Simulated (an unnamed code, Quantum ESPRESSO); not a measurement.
# RbH (Fm-3m): Raman and infrared activity, part 2 of 3

Aim: Raman and infrared lines of RbH (Fm-3m).

Quantum ESPRESSO 8.0 development, patched; DFT LDA, scalar-relativistic, plane waves, PseudoDojo norm-conserving pseudopotentials.

So far. Step 2 (A first look): A gap of 2.5 eV opens on this mesh, so the crystal is taken as an insulator; the start stands at -1.5 GPa. Step 4 (Ground state): The cell stands at -0.008 GPa, close enough for phonons. The relaxed cell has a = 5.787 Å (conventional setting).

The database entry behind the starting cell differs from later determinations by our own check (0.1 to 0.3 % short, probably kX units), so it need not match the best structure at ambient conditions.

### Step 5. Zone-centre response

At q = 0 one unit cell holds all displacements; symmetry groups them into irreducible representations that are solved one by one. The response to a field gives ε∞ and the Born charges, which polar modes need. Third-order response adds the Raman tensors.

Contents of ph.in:

```
phonons
&INPUTPH
  prefix = 'x'
  outdir = './tmp'
  fildyn = 'g.dyn'
  tr2_ph = 1.0d-18
  epsil  = .true.
  lraman = .true.
  elop   = .true.
/
0.000000000000 0.000000000000 0.000000000000
```

The run is started by

```sh
> OMP_NUM_THREADS=1 mpirun -n 2 ph.x -nk 2 -in ph.in > ph.out
```

Log:

```text
[banners, grids, parts of the stress and lines that vanish by symmetry left out]
[banner, memory and clock lines left out]
Program PHONON v.8.0dev

     Dynamical matrices for q-points given in input
     (   1q-points):
       N         xq(1)         xq(2)         xq(3)
       1   0.000000000   0.000000000   0.000000000

     ./tmp/x.save/

     IMPORTANT: XC functional enforced from input :
     Exchange-correlation= PW
                           (   1   4   0   0   0   0   0)
     Any further DFT definition will be discarded
     Please, verify this is what you really want

     G-vector sticks info

     Reading collected, re-writing distributed wavefunctions in ./tmp/

     Number and degeneracy of irreps per q-point
       N         xq(1)         xq(2)         xq(3)   N irreps
       1   0.000000000   0.000000000   0.000000000       2
        3   3

     Calculation of q =    0.0000000   0.0000000   0.0000000

     phonons

     bravais-lattice index     =            0
     lattice parameter (alat)  =       7.7321  a.u.
     unit-cell volume          =     326.8778 (a.u.)^3
     number of atoms/cell      =            2
     number of atomic types    =            2
     kinetic-energy cut-off    =      74.0000  Ry
     charge density cut-off    =     296.0000  Ry
     convergence threshold     =      1.0E-18
     beta                      =       0.7000
     number of iterations used =            4
     Exchange-correlation= PW
                           (   1   4   0   0   0   0   0)

     celldm(1)=    7.73215  celldm(2)=    0.00000  celldm(3)=    0.00000
     celldm(4)=    0.00000  celldm(5)=    0.00000  celldm(6)=    0.00000

     crystal axes: (cart. coord. in units of alat)
               a(1) = ( -0.7071  0.0000  0.7071 )
               a(2) = (  0.0000  0.7071  0.7071 )
               a(3) = ( -0.7071  0.7071  0.0000 )

     reciprocal axes: (cart. coord. in units 2 pi/alat)
               b(1) = ( -0.7071 -0.7071  0.7071 )
               b(2) = (  0.7071  0.7071  0.7071 )
               b(3) = ( -0.7071  0.7071 -0.7071 )

     Atoms inside the unit cell:

     Cartesian axes

     site n.  atom      mass           positions (alat units)
        1  Rb     85.4678   tau(    1) = (    0.00000    0.00000    0.00000  )
        2  H       1.0080   tau(    2) = (   -0.70711    0.70711    0.70711  )

     Computing dynamical matrix for
                    q = (   0.0000000   0.0000000   0.0000000 )

     49 Sym.Ops. (with q -> -q+G )

     G cutoff =  448.2624  (  27989 G-vectors)     FFT grid: ( 45, 45, 45)
     number of k points=    29
                       cart. coord. in units 2pi/alat
        k(    1) = (   0.0000000   0.0000000   0.0000000), wk =   0.0039062
        k(    2) = (  -0.0883883   0.0883883  -0.0883883), wk =   0.0312500
        k(    3) = (  -0.1767767   0.1767767  -0.1767767), wk =   0.0312500
        [... further k-points left out ...]

     PseudoPot. # 1 for Rb read from file:
     ./pseudo/Rb.upf
     Pseudo is Norm-conserving + core correction, Zval =  9.0

     PseudoPot. # 2 for H  read from file:
     ./pseudo/H.upf
     Pseudo is Norm-conserving, Zval =  1.0

     Mode symmetry, O_h (m-3m)  point group:

     Electric field:
     Dielectric constant
     Born effective charges as d Force / d E
     Raman tensor
     Electro-optic tensor

     Atomic displacements:
     There are    2 irreducible representations

     Representation     1      3 modes -  To be done

     Representation     2      3 modes -  To be done

     Alpha used in Ewald sum =   2.8000

     Electric Fields Calculation

     The passes end when |ddv_scf|^2 is under  6.1E-20 (on this mesh; tr2_ph alone asks  1.0E-18)

      iter #   1   av.it.:   5.5
      thresh= 1.000E-02 alpha_mix =  0.700 |ddv_scf|^2 =  3.768E-08

      [... iterations left out ...]
      iter #   8   av.it.:   9.4
      thresh= 6.063E-11 alpha_mix =  0.700 |ddv_scf|^2 =  1.428E-20

     End of electric fields calculation

          Dielectric constant in cartesian axis

          (       3.140105148      -0.000000000      -0.000000000 )
          (      -0.000000000       3.140105148       0.000000000 )
          (      -0.000000000       0.000000000       3.140105148 )

          Effective charges (d Force / dE) in cartesian axis without acoustic sum rule applied (asr)

           atom    1  Rb    Mean Z*:        1.03138
      Ex  (        1.03138        0.00000       -0.00000 )
      Ey  (        0.00000        1.03138        0.00000 )
      Ez  (       -0.00000        0.00000        1.03138 )
           atom    2  H     Mean Z*:       -1.03147
      Ex  (       -1.03147        0.00000        0.00000 )
      Ey  (        0.00000       -1.03147       -0.00000 )
      Ez  (        0.00000       -0.00000       -1.03147 )

          Effective charges Sum: Mean:       -0.00009
             -0.00009        0.00000       -0.00000
              0.00000       -0.00009        0.00000
             -0.00000        0.00000       -0.00009

          Effective charges (d Force / dE) in cartesian axis with asr applied:
           atom    1  Rb    Mean Z*:        1.03142
      E*x (        1.03142        0.00000       -0.00000 )
      E*y (       -0.00000        1.03142        0.00000 )
      E*z (       -0.00000        0.00000        1.03142 )
           atom    2  H     Mean Z*:       -1.03142
      E*x (       -1.03142       -0.00000        0.00000 )
      E*y (        0.00000       -1.03142       -0.00000 )
      E*z (        0.00000       -0.00000       -1.03142 )

     Calling punch_plot_e
     Writing on file  drho

     Computing Pc [DH,Drho] |psi>

     Derivative coefficient:  0.001000    Threshold: 1.00E-12
     Message from routine dhdrhopsi:
     some bands at k + dk did not converge to eth_ns: the Raman tensors may be inaccurate, compare with a run at another eth_ns or dek
     Non-scf  u_k: avg # of iterations = 19.7
     Non-scf Du_k: avg # of iterations = 23.3

          Dielectric constant from finite-differences

          (       3.140162816       0.000000000       0.000000000 )
          (       0.000000000       3.140162816      -0.000000000 )
          (       0.000000000      -0.000000000       3.140162816 )

              Electro-optic tensor is defined as
            the derivative of the dielectric tensor
              with respect to one electric field
                 units are Rydberg a.u.

            to obtain the static chi^2 multiply by 1/2

            to convert to pm/Volt multiply per 2.7502

          Electro-optic tensor in cartesian axis:

          (       0.000000000      -0.000000000       0.000000000 )
          (      -0.000000000      -0.000000000       0.000000000 )
          (       0.000000000       0.000000000       0.000000000 )

          (       0.000000000      -0.000000000       0.000000000 )
          (       0.000000000       0.000000000      -0.000000000 )
          (       0.000000000      -0.000000000       0.000000000 )

          (       0.000000000       0.000000000      -0.000000000 )
          (      -0.000000000      -0.000000000       0.000000000 )
          (      -0.000000000       0.000000000      -0.000000000 )

          Electro-optic tensor: contribution #   1

          (      -0.000000000      -0.000000000      -0.000000000 )
          (      -0.000000000       0.000000000      -0.000000000 )
          (      -0.000000000      -0.000000000       0.000000000 )

          (       0.000000000      -0.000000000       0.000000000 )
          (       0.000000000       0.000000000       0.000000000 )
          (      -0.000000000       0.000000000      -0.000000000 )

          (      -0.000000000      -0.000000000      -0.000000000 )
          (      -0.000000000      -0.000000000      -0.000000000 )
          (      -0.000000000      -0.000000000       0.000000000 )

          Electro-optic tensor: contribution #   2

          (       0.000000000      -0.000000000       0.000000000 )
          (       0.000000000      -0.000000000       0.000000000 )
          (      -0.000000000      -0.000000000       0.000000000 )

          (       0.000000000      -0.000000000       0.000000000 )
          (       0.000000000      -0.000000000       0.000000000 )
          (       0.000000000       0.000000000      -0.000000000 )

          (       0.000000000      -0.000000000       0.000000000 )
          (      -0.000000000       0.000000000      -0.000000000 )
          (      -0.000000000      -0.000000000       0.000000000 )

     Computing Second order response

      iter #   1   av.it.:   7.4
      thresh= 1.000E-02 alpha_mix =  0.700 |ddv_scf|^2 =  1.337E-06

      [... iterations left out ...]
      iter #   9   av.it.:  10.6
      thresh= 9.263E-11 alpha_mix =  0.700 |ddv_scf|^2 =  3.827E-21

          Raman tensor (au^-1) in cartesian axis

           atom      1
          (      -0.000000000      -0.000000000       0.000000000 )
          (      -0.000000000      -0.000000000       0.000000000 )
          (      -0.000000000       0.000000000      -0.000000000 )

          (       0.000000000       0.000000000       0.000000000 )
          (       0.000000000       0.000000000       0.000000000 )
          (      -0.000000000       0.000000000      -0.000000000 )

          (      -0.000000000      -0.000000000      -0.000000000 )
          (      -0.000000000      -0.000000000       0.000000000 )
          (       0.000000000       0.000000000      -0.000000000 )

           atom      2
          (      -0.000000000      -0.000000000      -0.000000000 )
          (       0.000000000      -0.000000000       0.000000000 )
          (      -0.000000000       0.000000000      -0.000000000 )

          (      -0.000000000       0.000000000       0.000000000 )
          (       0.000000000      -0.000000000       0.000000000 )
          (       0.000000000       0.000000000       0.000000000 )

          (      -0.000000000      -0.000000000      -0.000000000 )
          (      -0.000000000      -0.000000000      -0.000000000 )
          (      -0.000000000      -0.000000000      -0.000000000 )

     Raman tensor (A^2)

     atom #    1    pol.  1
     -0.382382184153E-21     -0.410075601389E-21      0.137401954751E-21
     -0.319184385843E-21     -0.305692721036E-21      0.351138328809E-21
     -0.898260841138E-22      0.214801505490E-21     -0.260247113263E-21
     atom #    1    pol.  2
      0.557418782841E-22      0.919563469782E-22      0.443804763408E-22
      0.182847562524E-21      0.260247113263E-21      0.285100180014E-21
[...]
atom #    1    pol.  3
[...]
atom #    2    pol.  1
[...]
atom #    2    pol.  2
[...]
atom #    2    pol.  3
[...]
-0.682571726122E-22     -0.520139182715E-22     -0.647954954576E-22

     Representation #   1 modes #   1   2   3

     Self-consistent Calculation

     The passes end when |ddv_scf|^2 is under  6.1E-20 (on this mesh; tr2_ph alone asks  1.0E-18)

      iter #   1   av.it.:   3.2
      thresh= 1.000E-02 alpha_mix =  0.700 |ddv_scf|^2 =  3.080E-09

      [... iterations left out ...]
      iter #   7   av.it.:  10.4
      thresh= 2.583E-10 alpha_mix =  0.700 |ddv_scf|^2 =  1.984E-20

     End of self-consistent calculation

     Convergence has been achieved

     Representation #   2 modes #   4   5   6

     Self-consistent Calculation

     The passes end when |ddv_scf|^2 is under  6.1E-20 (on this mesh; tr2_ph alone asks  1.0E-18)

      iter #   1   av.it.:   6.5
      thresh= 1.000E-02 alpha_mix =  0.700 |ddv_scf|^2 =  2.618E-07

      [... iterations left out ...]
      iter #   8   av.it.:  10.2
      thresh= 4.537E-11 alpha_mix =  0.700 |ddv_scf|^2 =  1.012E-20

     End of self-consistent calculation

     Convergence has been achieved

     Number of q in the star =    1
     List of q in the star:
          1   0.000000000   0.000000000   0.000000000

          Dielectric constant in cartesian axis

          (       3.140105148      -0.000000000      -0.000000000 )
          (      -0.000000000       3.140105148       0.000000000 )
          (      -0.000000000       0.000000000       3.140105148 )

          Effective charges (d Force / dE) in cartesian axis without acoustic sum rule applied (asr)

           atom    1  Rb    Mean Z*:        1.03138
      Ex  (        1.03138        0.00000       -0.00000 )
      Ey  (        0.00000        1.03138        0.00000 )
      Ez  (       -0.00000        0.00000        1.03138 )
           atom    2  H     Mean Z*:       -1.03147
      Ex  (       -1.03147        0.00000        0.00000 )
      Ey  (        0.00000       -1.03147       -0.00000 )
      Ez  (        0.00000       -0.00000       -1.03147 )

          Effective charges Sum: Mean:       -0.00009
             -0.00009        0.00000       -0.00000
              0.00000       -0.00009        0.00000
             -0.00000        0.00000       -0.00009

          Effective charges (d Force / dE) in cartesian axis with asr applied:
           atom    1  Rb    Mean Z*:        1.03142
      E*x (        1.03142        0.00000       -0.00000 )
      E*y (       -0.00000        1.03142        0.00000 )
      E*z (       -0.00000        0.00000        1.03142 )
           atom    2  H     Mean Z*:       -1.03142
      E*x (       -1.03142       -0.00000        0.00000 )
      E*y (        0.00000       -1.03142       -0.00000 )
      E*z (        0.00000       -0.00000       -1.03142 )

     Diagonalizing the dynamical matrix

     q = (    0.000000000   0.000000000   0.000000000 )

 **************************************************************************
     freq (    1) =      -0.012885 [THz] =      -0.429811 [cm-1]
     freq (    2) =      -0.012885 [THz] =      -0.429811 [cm-1]
     freq (    3) =      -0.012885 [THz] =      -0.429811 [cm-1]
     freq (    4) =      14.460258 [THz] =     482.342282 [cm-1]
     freq (    5) =      14.460258 [THz] =     482.342282 [cm-1]
     freq (    6) =      14.460258 [THz] =     482.342282 [cm-1]
 **************************************************************************

     Mode symmetry, O_h (m-3m)  point group:

     freq (   1-   3) =         -0.4  [cm-1]   --> T_1u G_15  G_4- I
     freq (   4-   6) =        482.3  [cm-1]   --> T_1u G_15  G_4- I
```

Read from the output:

* miss of the charge sum rule: 9.00e-5 e
* largest acoustic frequency at the zone centre before the sum rule: -0.43 cm⁻¹
* highest optical zone-centre mode (no LO-TO term): 482.3 cm⁻¹
* lowest optical zone-centre mode: 482.3 cm⁻¹
* mean high-frequency dielectric constant: 3.140
* largest Born charge in size (third of the trace): 1.032 e

Born charge (rows field, columns displacement), before the sum rule (e), principal values of the symmetric part by kind of site:

```tsv
atom	atoms with these values	low	middle	high	mean
Rb1	1	1.03	1.03	1.03	1.03
H2	1	-1.03	-1.03	-1.03	-1.03
```

In full for Rb1:

```
1.03 0.00 0.00
0.00 1.03 0.00
0.00 0.00 1.03
```

High-frequency dielectric tensor:

```
3.14 0.00 0.00
0.00 3.14 0.00
0.00 0.00 3.14
```

The acoustic modes at Γ come out as far as 0.4 cm⁻¹ from zero, where they should vanish, a small numerical error; the Born charges miss their sum rule by 9.0e-5 e, which is good.

### Step 6. Modes with the sum rule

A rigid shift of the crystal must cost nothing, but grids and finite bases break this; the acoustic sum rule is imposed before the matrix is diagonalised again. With Born charges the intensities follow, and the static dielectric tensor.

Contents of dynmat.in:

```
&INPUT
  fildyn = 'g.dyn'
  asr    = 'simple'
  fileig = 'dynmat.eig'
  lperm  = .true.
/
```

The run is started by

```sh
> dynmat.x -in dynmat.in > dynmat.out
```

Log:

```text
[banner, memory and clock lines left out]
Program DYNMAT v.8.0dev

     Reading Dynamical Matrix from file g.dyn
     ...Force constants read
     ...epsilon and Z* read
     ...Raman cross sections read
     A direction for q was not specified:TO-LO splitting will be absent

     Polarizability (A^3 units)
     multiply by 0.583646 for Clausius-Mossotti correction (not under assume_isolated = 'mt')
         8.249243   -0.000000   -0.000000
        -0.000000    8.249243    0.000000
        -0.000000    0.000000    8.249243

     IR activities are in (D/A)^2/amu units

# mode   [cm-1]    [THz]      IR
    1     -0.00   -0.0000    0.0000
    2     -0.00   -0.0000    0.0000
    3      0.00    0.0000    0.0000
    4    482.36   14.4607   24.6362
    5    482.36   14.4607   24.6362
    6    482.36   14.4607   24.6362

Electronic dielectric permittivity tensor (relative, adimensional)
         3.140105   -0.000000   -0.000000
        -0.000000    3.140105    0.000000
        -0.000000    0.000000    3.140105

 ... with zone-center polar mode contributions
         7.802418    0.000000    0.000000
         0.000000    7.802418   -0.000000
         0.000000   -0.000000    7.802418
```

This step gave:

```
highest optical zone-centre mode (no LO-TO term) : 482.4 cm⁻¹
lowest optical zone-centre mode                  : 482.4 cm⁻¹
mean static dielectric constant                  : 7.802
```

Unit eigenvectors of the mass-weighted matrix after the sum rule; no LO-TO term. Modes at Γ, with each element's share of the kinetic energy:

```tsv
mode	frequency (cm⁻¹)	symmetry	Rb %	H %
1	0.0	acoustic	99	1
2	0.0	acoustic	99	1
3	0.0	acoustic	99	1
4	482.4	T1u	1	99
5	482.4	T1u	1	99
6	482.4	T1u	1	99
```

Displacements in mode 4 (482.4 cm⁻¹), the largest set to 1:
```
Rb1  0.00  0.00 -0.01
H2   0.00  0.00  1.00
```

Degenerate modes summed, no LO-TO term. Lines of the infrared spectrum (strongest = 100):

```tsv
position (cm⁻¹)	lines merged	label	IR intensity, relative
482	3	T1u	100
```

Static dielectric tensor (ions relaxed, fixed cell):

```
7.80 0.00 0.00
0.00 7.80 0.00
0.00 0.00 7.80
```

The rule moves no optical mode by more than 0.1 cm⁻¹.

### Step 7. Sum rules set otherwise (asr no)

Without the rule the raw error of the acoustic modes shows.

Contents of dynmat.in:

```
&INPUT
  fildyn = 'g.dyn'
  asr    = 'no'
  fileig = 'dynmat.eig'
  lperm  = .true.
/
```

The run is started by

```sh
> dynmat.x -in dynmat.in > dynmat.out
```

Log:

```text
[banner, memory and clock lines left out]
Program DYNMAT v.8.0dev

     Reading Dynamical Matrix from file g.dyn
     ...Force constants read
     ...epsilon and Z* read
     ...Raman cross sections read
     A direction for q was not specified:TO-LO splitting will be absent

     Polarizability (A^3 units)
     multiply by 0.583646 for Clausius-Mossotti correction (not under assume_isolated = 'mt')
         8.249243   -0.000000   -0.000000
        -0.000000    8.249243    0.000000
        -0.000000    0.000000    8.249243

     IR activities are in (D/A)^2/amu units

# mode   [cm-1]    [THz]      IR
    1     -0.43   -0.0129    0.0000
    2     -0.43   -0.0129    0.0000
    3     -0.43   -0.0129    0.0000
    4    482.34   14.4603   24.6383
    5    482.34   14.4603   24.6383
    6    482.34   14.4603   24.6383

Electronic dielectric permittivity tensor (relative, adimensional)
         3.140105   -0.000000   -0.000000
        -0.000000    3.140105    0.000000
        -0.000000    0.000000    3.140105

 ... with zone-center polar mode contributions
         7.803097    0.000000    0.000000
         0.000000    7.803097   -0.000000
         0.000000   -0.000000    7.803097
```

Read from the output:

```
highest optical zone-centre mode (no LO-TO term) : 482.3 cm⁻¹
lowest optical zone-centre mode                  : 482.3 cm⁻¹
mean static dielectric constant                  : 7.803
```

Zone-centre frequencies as printed; negative means imaginary. Modes:

```tsv
mode	frequency (cm⁻¹)
1	-0.43
2	-0.43
3	-0.43
4	482.3
5	482.3
6	482.3
```

Against the first rule no mode moves by more than 0.5 cm⁻¹.

[end of part 2 of 3]

[Host names and launcher messages were left out of these logs when they were recorded.]

[Logs are printed without paths, hosts, clocks, repeated set-up lines and the standing remarks that a program may print on its own settings, such as how far it seeks lower states.]

[Hosts, paths, dates, database ids (printed as entryN), source tags and the programs' standing remarks are cut or masked in the printed files.]
